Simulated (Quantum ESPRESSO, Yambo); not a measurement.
SiC (Moissanite), treated twice.

Symmetry: P6_3mc, No. 186, hexagonal system. Conventional cell: a = 3.081 Å, b = 3.081 Å, c = 15.125 Å, α = 90.00°, β = 90.00°, γ = 120.00°. Nearest to Si lie 4 C at 1.88 to 1.90 Å. Nearest to Si lie 4 C at 1.89 Å. Nearest to C lie 4 Si at 1.88 to 1.89 Å. Nearest to C lie 4 Si at 1.89 Å. C has 4 Si at 1.89 to 1.90 Å nearest. Farther neighbours are not listed.

```
Si C
1.0
     3.08100    0.00000    0.00000
    -1.54050    2.66822    0.00000
     0.00000    0.00000   15.12480
Si C
6 6
Cartesian
  0.0000 0.0000 0.0000
  0.0000 0.0000 7.5624
  0.0000 1.7788 2.5168
  1.5405 0.8894 10.0792
  1.5405 0.8894 5.0350
  0.0000 1.7788 12.5974
  0.0000 1.7788 0.6231
  1.5405 0.8894 8.1855
  1.5405 0.8894 3.1460
  0.0000 1.7788 10.7084
  0.0000 0.0000 5.6658
  0.0000 0.0000 13.2282
```

The cell and positions come from the Crystallography Open Database and are kept as given unless a step says otherwise.

The first (Yambo, G0W0 on PBE, norm-conserving files, 6×6×1 mesh, 207 bands, screening to 122.5 eV, Godby-Needs plasmon pole) moved the gap on the mesh from 2.02 eV to 2.61 eV.

What gap does the second give (Yambo, evGW0 on PBE, norm-conserving files, 6×6×1 mesh, 207 bands, screening to 122.5 eV, Godby-Needs plasmon pole, carried to self-consistency)?

2.70 eV, that is +0.10 eV from the first. Updating the levels in G widens the gap a little.

The 6×6×1 mesh is coarse for this cell, which bears on the long-range parts of exchange and screening.

Wall times in the study that this comes from, which may hold more runs than are used here (PBE, SiC, 12 atoms, cutoff 74 Ry), on shared hosts:

| program | run | k-mesh | bands | hardware | wall time |
| --- | --- | --- | --- | --- | --- |
| Quantum ESPRESSO's pw.x | SCF | 6×6×2 | – | 16 MPI ranks of Arm Neoverse V2 | 12 s |
| Quantum ESPRESSO's pw.x | states at fixed density | 6×6×1 | 207 | 16 MPI ranks of Arm Neoverse V2 | 16 s |

Each time is that of one step. Some steps read the files of earlier runs, which need not all be listed here.

[Paths, hosts, dates, memory and timing lines, banners, echoed tables and standing remarks are left out of the program output.]

[Logs are printed without paths, hosts, clocks, repeated set-up lines and the standing remarks that a program may print on its own settings, such as how far it seeks lower states.]

[Runs of the session that timed out or met a known fault of the program may be left out.]

[Hosts, paths, dates, database ids (printed as entryN), source tags and the programs' standing remarks are cut or masked in the printed files.]

[This study's Quantum ESPRESSO runs used version 7.5.]
